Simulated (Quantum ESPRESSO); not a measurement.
**Magnetic state of CuS2 (Villamaninite) from several starts**

Wanted: the moments of CuS2 (Villamaninite) and the energy of each order that was tried.

Program: Quantum ESPRESSO 7.5. Level of theory: PBEsol with U = 6 eV on Cu d (ortho-atomic projectors); plane waves with GBRV 1.5 PBEsol potentials, no spin-orbit coupling. Results are calculated unless marked as measured.

This is a report of a sequence of runs, with most program output left out.

## Step 1: The starting structure

Symmetry: Pa-3, No. 205, cubic system. The conventional cell has a = 5.789 Å, b = 5.789 Å, c = 5.789 Å, α = 90.00°, β = 90.00°, γ = 90.00°. Cu has 6 S at 2.45 Å nearest. Nearest to S lie 1 S at 2.03 Å and 3 Cu at 2.45 Å. Farther neighbours and most contacts between anions are not listed.

The cell comes from the Crystallography Open Database.

## Step 2: Start 1: ferro ++++

The signs are those of the starting moments on the seeded atoms, the atoms that are given a moment.

The input, pw.in:

```
&CONTROL
  calculation = 'scf'
  prefix = 'pwscf'
  outdir = './tmp'
  pseudo_dir = './pseudo'
  disk_io = 'nowf'
/
&SYSTEM
  ibrav = 0
  nat = 12
  ntyp = 2
  ecutwfc = 40
  ecutrho = 280
  nbnd = 81
  occupations = 'smearing'
  smearing = 'fd'
  degauss = 0.00367493
  nspin = 2
  starting_magnetization(1) = 0.0526
  starting_magnetization(2) = 0
/
&ELECTRONS
  conv_thr = 2.4d-08
  electron_maxstep = 150
  mixing_beta = 0.3
/
ATOMIC_SPECIES
Cu     63.5460 cu_pbesol_v1.2.uspp.F.UPF
S      32.0600 s_pbesol_v1.4.uspp.F.UPF
CELL_PARAMETERS angstrom
   5.7891000000    0.0000000000    0.0000000000
   0.0000000000    5.7891000000    0.0000000000
   0.0000000000    0.0000000000    5.7891000000
ATOMIC_POSITIONS crystal
Cu      0.0000000000    0.0000000000    0.0000000000
Cu      0.5000000000    0.0000000000    0.5000000000
Cu      0.5000000000    0.5000000000    0.0000000000
Cu      0.0000000000    0.5000000000    0.5000000000
S       0.3987800000    0.3987800000    0.3987800000
S       0.1012200000    0.6012200000    0.8987800000
S       0.8987800000    0.1012200000    0.6012200000
S       0.6012200000    0.8987800000    0.1012200000
S       0.6012200000    0.6012200000    0.6012200000
S       0.8987800000    0.3987800000    0.1012200000
S       0.1012200000    0.8987800000    0.3987800000
S       0.3987800000    0.1012200000    0.8987800000
K_POINTS automatic
4 4 4 0 0 0
HUBBARD {ortho-atomic}
U Cu-3d 6.0000
```

Started as:

```
$ OMP_NUM_THREADS=1 mpirun -n 4 pw.x -nk 4 -in pw.in > pw.out
```

The job ended after 2 min (4 MPI ranks of Intel Xeon Platinum 8488C (Sapphire Rapids), shared host; peak memory 1.1 GiB; 7.8 min of CPU time).

The spin moment in the atom's sphere vanishes on all atoms.

Read from the output:

```yaml
smearing_term_ts: 0.04598 eV
magnetization: 0 μB
absolute_magnetization: 0 μB
final_state: non-magnetic
```

Valence density in the ac plane at fractional y = 0.000, with atoms of Cu within 0.2 Å of it. It is the smooth field of the valence electrons, not physical close to the nuclei.

Ten steps, logarithmic in the rise over the least value, from '0' (0 e/Å³) to '9' (59 e/Å³), each cell a mean:
```
8510112211100037
4200112210000013
1000111110000000
0000011100000000
0000000000000111
1000000121001121
1100002564101122
2110014896201112
2211003785100011
1221001342000001
1111000010000000
1110000001000000
0000000011110000
2100000112210001
6410000122211025
9620011122110148
```
Columns run along a (5.8 Å), rows up along c (5.8 Å). Atoms in or near the plane, at fractional coordinates: Cu at (0.00, 0.00), Cu at (0.50, 0.50).

## Step 3: Run 2, typed as antiferro ++−−

pw.in, as its differences from that of step 2:

```diff
@@ -10,6 +10,6 @@
   nat = 12
-  ntyp = 2
+  ntyp = 3
   ecutwfc = 40
   ecutrho = 280
-  nbnd = 81
+  nbnd = 79
   occupations = 'smearing'
@@ -19,3 +19,4 @@
   starting_magnetization(1) = 0.0526
-  starting_magnetization(2) = 0
+  starting_magnetization(2) = -0.0526
+  starting_magnetization(3) = 0
 /
@@ -27,3 +28,4 @@
 ATOMIC_SPECIES
-Cu     63.5460 cu_pbesol_v1.2.uspp.F.UPF
+Cu1    63.5460 cu_pbesol_v1.2.uspp.F.UPF
+Cu2    63.5460 cu_pbesol_v1.2.uspp.F.UPF
 S      32.0600 s_pbesol_v1.4.uspp.F.UPF
@@ -34,6 +36,6 @@
 ATOMIC_POSITIONS crystal
-Cu      0.0000000000    0.0000000000    0.0000000000
-Cu      0.5000000000    0.0000000000    0.5000000000
-Cu      0.5000000000    0.5000000000    0.0000000000
-Cu      0.0000000000    0.5000000000    0.5000000000
+Cu1     0.0000000000    0.0000000000    0.0000000000
+Cu1     0.5000000000    0.0000000000    0.5000000000
+Cu2     0.5000000000    0.5000000000    0.0000000000
+Cu2     0.0000000000    0.5000000000    0.5000000000
 S       0.3987800000    0.3987800000    0.3987800000
@@ -49,2 +51,3 @@
 HUBBARD {ortho-atomic}
-U Cu-3d 6.0000
+U Cu1-3d 6.0000
+U Cu2-3d 6.0000
```

Run time: 3.5 min. Hardware: 4 MPI ranks; peak memory 1.4 GiB.

The spin moment in the atom's sphere vanishes on all atoms.

Numbers from this step:

```
smearing term TS       : 0.04598 eV
magnetization          : 0 μB
absolute magnetization : 0 μB
final state            : non-magnetic
```

Valence density in the ac plane at fractional y = 0.000, with atoms of Cu within 0.2 Å of it. It is the smooth field of the valence electrons, not physical close to the nuclei.

Values in e/Å³, 16 rows by 16 columns, each cell a mean:
```
32  8  1  0  1  1  1  1  1  1  0  0  0  0  2 18
 3  1  0  0  1  1  1  1  1  0  0  0  0  0  1  2
 0  0  0  0  0  1  1  1  1  0  0  0  0  0  0  0
 0  0  0  0  0  0  1  1  0  0  0  0  0  0  0  0
 0  0  0  0  0  0  0  0  0  0  0  0  0  1  1  1
 1  0  0  0  0  0  0  1  1  1  0  0  1  1  1  1
 1  1  0  0  0  0  1  8 13  4  1  0  1  1  1  1
 1  1  1  0  0  0  3 32 59 13  1  0  0  1  1  1
 1  1  1  1  0  0  2 18 32  8  1  0  0  0  1  1
 1  1  1  1  0  0  1  2  3  1  0  0  0  0  0  1
 1  1  1  1  0  0  0  0  0  0  0  0  0  0  0  0
 0  1  1  0  0  0  0  0  0  0  0  0  0  0  0  0
 0  0  0  0  0  0  0  0  1  1  1  0  0  0  0  0
 1  1  0  0  0  0  0  0  1  1  1  1  0  0  0  1
13  4  1  0  0  0  0  1  1  1  1  1  0  0  1  8
59 13  1  0  0  1  1  1  1  1  1  1  0  0  3 32
```
Columns run along a (5.8 Å), rows up along c (5.8 Å). Atoms in or near the plane, at fractional coordinates: Cu at (0.00, 0.00), Cu at (0.50, 0.50).

## Step 4: Run 3, typed as ferri +++−

pw.in, as its differences from that of step 3:

```diff
@@ -13,3 +13,3 @@
   ecutrho = 280
-  nbnd = 79
+  nbnd = 80
   occupations = 'smearing'
@@ -38,3 +38,3 @@
 Cu1     0.5000000000    0.0000000000    0.5000000000
-Cu2     0.5000000000    0.5000000000    0.0000000000
+Cu1     0.5000000000    0.5000000000    0.0000000000
 Cu2     0.0000000000    0.5000000000    0.5000000000
```

It took 2 min on 4 MPI ranks; peak memory 1.1 GiB.

The spin moment in the atom's sphere vanishes on all atoms.

Read from the output:

```yaml
smearing_term_ts: 0.04598 eV
magnetization: 0 μB
absolute_magnetization: 0 μB
final_state: non-magnetic
```

## Step 5: Ranking

An order is kept where moments of 0.15 μB or more survive with the typed signs; meshes match where a doubled cell samples the same k points as the first cell.

Orders:

```csv
start,final state,typed order kept,energy over the lowest (meV a seeded atom),largest site moment (μB),net moment (μB a cell of the first run),mesh matched,CPU time (s)
ferro ++++,non-magnetic,no,0,0,0,yes,468
antiferro ++--,non-magnetic,no,0,0,0,yes,838.4
ferri +++-,non-magnetic,no,0,0,0,yes,468.9
```

## Step 6: Occupations of the corrected shells in the lowest state

Occupations of the Hubbard shells:

```csv
block,type,shell,spin,electrons,occupation numbers
1,Cu1,3d,up,4.772,0.935 0.935 0.966 0.968 0.968
1,Cu1,3d,down,4.772,0.935 0.935 0.966 0.968 0.968
2,Cu1,3d,up,4.772,0.935 0.935 0.966 0.968 0.968
2,Cu1,3d,down,4.772,0.935 0.935 0.966 0.968 0.968
3,Cu1,3d,up,4.772,0.935 0.935 0.966 0.968 0.968
3,Cu1,3d,down,4.772,0.935 0.935 0.966 0.968 0.968
4,Cu2,3d,up,4.772,0.935 0.935 0.966 0.968 0.968
4,Cu2,3d,down,4.772,0.935 0.935 0.966 0.968 0.968
```

## Step 7: Outcome

```
lowest state found  : non-magnetic (from ferro ++++, antiferro ++-- and ferri +++-)
largest site moment : 0 μB
```

In words: The lowest state carries no moment, and no start kept one. This is the lowest of 3 collinear or spinless starts, no proof of the ground state.

[Logs and program files are shortened in this print: banners, set-up blocks, solver, clock and traceback lines can be left out without a mark of their own.]

[Logs are printed without paths, hosts, clocks, repeated set-up lines and the standing remarks that a program may print on its own settings, such as how far it seeks lower states.]

[Hosts, paths, dates, database ids (printed as entryN), source tags and the programs' standing remarks are cut or masked in the printed files.]

[Where a cell is said to come from a database of computed structures, the database is the Materials Project.]
